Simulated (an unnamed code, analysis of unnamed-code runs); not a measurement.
# How often does F try the jump in BaPdF4 (I4/mcm)?, part 2 of 2

Aim: the prefactor of a hop in BaPdF4 (I4/mcm) (V_F hop (3.1 Å), charge +1) from the modes of the moving atom at the start and at the top of a path found beforehand. Model: a cell of 48 host atoms with 1 F taken out.

unnamed code; plane-wave PAW DFT, r2SCAN; finite-difference force constants of the moving atom alone.

So far. Step 2 (Vibrations of the moving atom at the start point): The three modes are 182, 245 and 425 cm⁻¹: all real, a minimum for this atom with the others held.

**3. Vibrations of the moving atom at the top of the path**

The same at the top, where the mode along the path should be imaginary.

The input, qp1.top.modes/input.yaml:

```yaml
crystal:
  lattice:
    - [6.18121815, 6.18121815, 0.0]
    - [-6.18121815, 6.18121815, 0.0]
    - [0.0, 0.0, 10.87948385]
  atoms:
    - { symbol: Ba, position: [-0.00187904, -0.00232074, 0.74975256] }
    - { symbol: Ba, position: [-0.00204673, 0.49632788, 0.24971442] }
    - { symbol: Ba, position: [0.49796906, 0.02151524, 0.24983502] }
[... 4 atom lines left out ...]
    - { symbol: Ba, position: [0.49796776, 0.47800538, 0.24995125] }
[... 1 atom line left out ...]
    - { symbol: Pd, position: [0.24855312, 0.74975198, 0.00206188] }
[... 1 atom line left out ...]
    - { symbol: Pd, position: [0.7475983, 0.74978517, 0.49750139] }
[... 1 atom line left out ...]
    - { symbol: Pd, position: [0.25673364, 0.74982304, 0.49093835] }
[... 1 atom line left out ...]
    - { symbol: Pd, position: [0.73932965, 0.74974902, 0.0085037] }
[... 3 atom lines left out ...]
    - { symbol: F, position: [0.49796436, 0.74975371, 0.24971026] }
[... 10 atom lines left out ...]
    - { symbol: F, position: [0.75000483, 0.91344002, 0.37194224] }
[... 3 atom lines left out ...]
    - { symbol: F, position: [0.89414256, 0.74975419, 0.1363152] }
[... 1 atom line left out ...]
    - { symbol: F, position: [0.24597154, 0.91342994, 0.12759543] }
[... 3 atom lines left out ...]
    - { symbol: F, position: [0.2459869, 0.58611335, 0.12762821] }
[... 5 atom lines left out ...]
    - { symbol: F, position: [0.7500299, 0.58609478, 0.37197391] }
  symmetry: { detect: false }
total_charge: 1
basis:
  ecutwfc: 500
  xc_grid: 2
hamiltonian:
  xc: r2scan
kpoints:
  mp_grid: { grid: [1, 1, 1] }
scf:
  occupations: { method: fixed }
  max_iter: 150
phonons:
  supercell: [1, 1, 1]
  displaced_sites: [19]
  amplitude: 0.02
```

Run with:

```bash
$ dft run input.yaml --threads 4 --pin off --max-ram 7536MiB --backend cpu --events-out ev --progress --plain --runs-dir out
```

Numbers of over 12 decimals in the logs are rounded to 6 here.

The log of the run:

```text
[...]
Crystal: 47 atoms, lattice volume = 831.355 Å³
Basis set: ecut = 500 eV, 21055 PW (Γ), exchange–correlation on 128×128×160 points (8 copies of the dense FFT grid, shifted against one another)
Bands: 267, of which v1, the nominal top of the filled ones, is band 220 counted from 1 (219 counted from 0)
Symmetry: 1 space group operations
k-points: 1
[...]
SCF iter   1: F=—  HF=-128749.477178 eV  |F-HF|=—  |Δ(HF+E_count)|=         —  Δρ=1.82e-2  dr2=2.45e0  dr2_τ=1.95e0  ethr=1.77e-3  ⟨swp⟩=4.0  Hψ=913  notcnv=0  defer=43
[...]
SCF iter  14: F=-128749.697439 eV  HF=-128749.697439 eV  |F-HF|=5.82e-11  |Δ(HF+E_count)|=  7.28e-11  Δρ=2.14e-7  dr2=3.83e-10  dr2_τ=4.84e-11  ethr=1.00e-12  ⟨swp⟩=16.0  Hψ=1866  notcnv=0
SCF 1 converged in 14 iterations: F = -128749.697439 eV  dr2 = 3.83e-10
[...]
SCF iter   2: F=-128749.697439 eV  HF=-128749.697439 eV  |F-HF|=5.82e-11  |Δ(HF+E_count)|=  8.73e-11  Δρ=1.05e-7  dr2=1.17e-10  dr2_τ=1.18e-11  ethr=1.00e-12  ⟨swp⟩=4.0  Hψ=737  notcnv=0
SCF 2 converged in 2 iterations: F = -128749.697439 eV  dr2 = 1.17e-10
[...]
SCF iter   9: F=-128749.696139 eV  HF=-128749.696139 eV  |F-HF|=1.46e-11  |Δ(HF+E_count)|=  1.60e-10  Δρ=1.12e-7  dr2=8.81e-11  dr2_τ=6.12e-12  ethr=1.00e-12  ⟨swp⟩=4.0  Hψ=1121  notcnv=0
SCF 3 converged in 9 iterations: F = -128749.696139 eV  dr2 = 8.81e-11
[...]
SCF iter   7: F=-128749.696141 eV  HF=-128749.696141 eV  |F-HF|=1.46e-11  |Δ(HF+E_count)|=  1.02e-10  Δρ=8.34e-8  dr2=4.76e-11  dr2_τ=5.00e-12  ethr=1.00e-12  ⟨swp⟩=3.0  Hψ=1085  notcnv=0
SCF 4 converged in 7 iterations: F = -128749.696141 eV  dr2 = 4.76e-11
[...]
SCF iter   9: F=-128749.696139 eV  HF=-128749.696139 eV  |F-HF|=1.02e-10  |Δ(HF+E_count)|=  1.46e-10  Δρ=1.11e-7  dr2=8.79e-11  dr2_τ=6.10e-12  ethr=1.00e-12  ⟨swp⟩=4.0  Hψ=1121  notcnv=0
SCF 5 converged in 9 iterations: F = -128749.696139 eV  dr2 = 8.79e-11
[...]
SCF iter   7: F=-128749.696141 eV  HF=-128749.696141 eV  |F-HF|=2.91e-11  |Δ(HF+E_count)|=  4.37e-11  Δρ=8.34e-8  dr2=4.77e-11  dr2_τ=5.01e-12  ethr=1.00e-12  ⟨swp⟩=3.0  Hψ=1085  notcnv=0
SCF 6 converged in 7 iterations: F = -128749.696141 eV  dr2 = 4.77e-11
[...]
SCF iter   9: F=-128749.697642 eV  HF=-128749.697642 eV  |F-HF|=1.31e-10  |Δ(HF+E_count)|=  3.49e-10  Δρ=8.35e-8  dr2=7.22e-11  dr2_τ=3.96e-12  ethr=1.00e-12  ⟨swp⟩=5.0  Hψ=936  notcnv=0
SCF 7 converged in 9 iterations: F = -128749.697642 eV  dr2 = 7.22e-11
[...]
SCF iter   7: F=-128749.697622 eV  HF=-128749.697622 eV  |F-HF|=2.91e-11  |Δ(HF+E_count)|=  5.82e-11  Δρ=1.02e-7  dr2=6.82e-11  dr2_τ=6.51e-12  ethr=1.00e-12  ⟨swp⟩=3.0  Hψ=961  notcnv=0
SCF 8 converged in 7 iterations: F = -128749.697622 eV  dr2 = 6.82e-11
SCF converged after 2 iterations
Free energy (F): -128749.697439 eV
[...]
Internal energy: -128749.697439 eV  (E = F + TS)
E sigma→0 (E₀):  -128749.697439 eV
Fermi energy:    5.400820 eV
[...]
--- Forces (eV/Å), atoms counted from 1 ---
  atom   1  Ba    -0.00150099     0.00212272    -0.00034519
  atom   2  Ba    -0.00703828     0.00700493     0.00012104
  atom   3  Ba    -0.00271968     0.00230041    -0.00018852
  [... 4 atoms left out ...]
  atom   8  Ba     0.00302750    -0.00343798    -0.00078236
  [... 3 atoms left out ...]
  atom  12  Pd    -0.00068621    -0.00073449     0.00094696
  [... 1 atom left out ...]
  atom  14  Pd    -0.00605506    -0.00669617    -0.01100630
  [... 1 atom left out ...]
  atom  16  Pd     0.00682004     0.00664351     0.01093702
  [... 3 atoms left out ...]
  atom  20  F     -0.00002739    -0.00009462     0.00050642
  [... 10 atoms left out ...]
  atom  31  F     -0.00083712     0.00119689    -0.00101431
  [... 5 atoms left out ...]
  atom  37  F     -0.00104257     0.00126233     0.00115725
  [... 3 atoms left out ...]
  atom  41  F      0.00121046    -0.00116283     0.00100461
  [... 5 atoms left out ...]
  atom  47  F      0.00113656    -0.00095372    -0.00092668
  max |Σ_I F_I| component: 3.43e-3 eV/Å
--- Band table (eV) ---
[...]
transpose residual: 3.7e-5 eV/Å²
[...]
frequencies among the named sites at Γ of the cell (cm⁻¹): -168.08 139.26 432.42
  unstable modes among the named sites: 1
  frequencies as built, with no sum rule (cm⁻¹): -168.23 139.20 425.66
  zero-point energy: 0.035440 eV/cell   skipped modes (ω ≤ 0): 1, of them read as no rigid motion or as one in doubt: 1 (1.000e0 modes/cell left out, lowest -168.08 cm⁻¹)
[...]
```

Run time: 52 s. Hardware: 4 threads of Intel Xeon Platinum 8488C (Sapphire Rapids), shared host; peak memory 1.4 GiB.

Numbers from this step:

```yaml
free_energy: -128749.6974 eV
frequencies_of_moving_atom: -168.1, 139.3, 432.4 cm⁻¹ (negative: imaginary)
```

The three modes are 168i, 139 and 432 cm⁻¹: one imaginary, a saddle of first order for this atom with the others held.

**4. Attempt frequency and hop rate**

Analysis of the runs above: harmonic transition-state theory from the moving atom's modes alone (Vineyard), r2SCAN.

It gives:

```yaml
attempt_frequency: 9.428 THz
```

Table of hop rate by temperature:

```
temperature (K)  hop rate (1/s)
            200         2.4e-24
            300         3.8e-12
            400          4.8e-6
            600            5.98
            800            6697
           1000           4.5e5
```

**5. Summary of results**

```
attempt frequency (attempt frequency and hop rate) : 9.43 THz
```

In words: The attempt frequency, the product of the three frequencies at the start over that of the two real ones at the top (Vineyard), is 9.4 THz. With the barrier of 1.45 eV it gives 6.0e+00 hops a second at 600 K along this one path; equivalent neighbouring sites multiply that. The host's atoms were held, though they move along the path too, so the prefactor is rough. Keep in mind: sampling at the zone centre alone can move energies of charged and open-shell states by tenths of an eV or more in cells of this size; periodic copies of the defect are only 8.7 Å apart; spin–orbit coupling, which can matter with heavy atoms, is left out.

[Logs are printed without paths, hosts, clocks, repeated set-up lines and the standing remarks that a program may print on its own settings, such as how far it seeks lower states.]

[Hosts, paths, dates, database ids (printed as entryN), source tags and the programs' standing remarks are cut or masked in the printed files.]
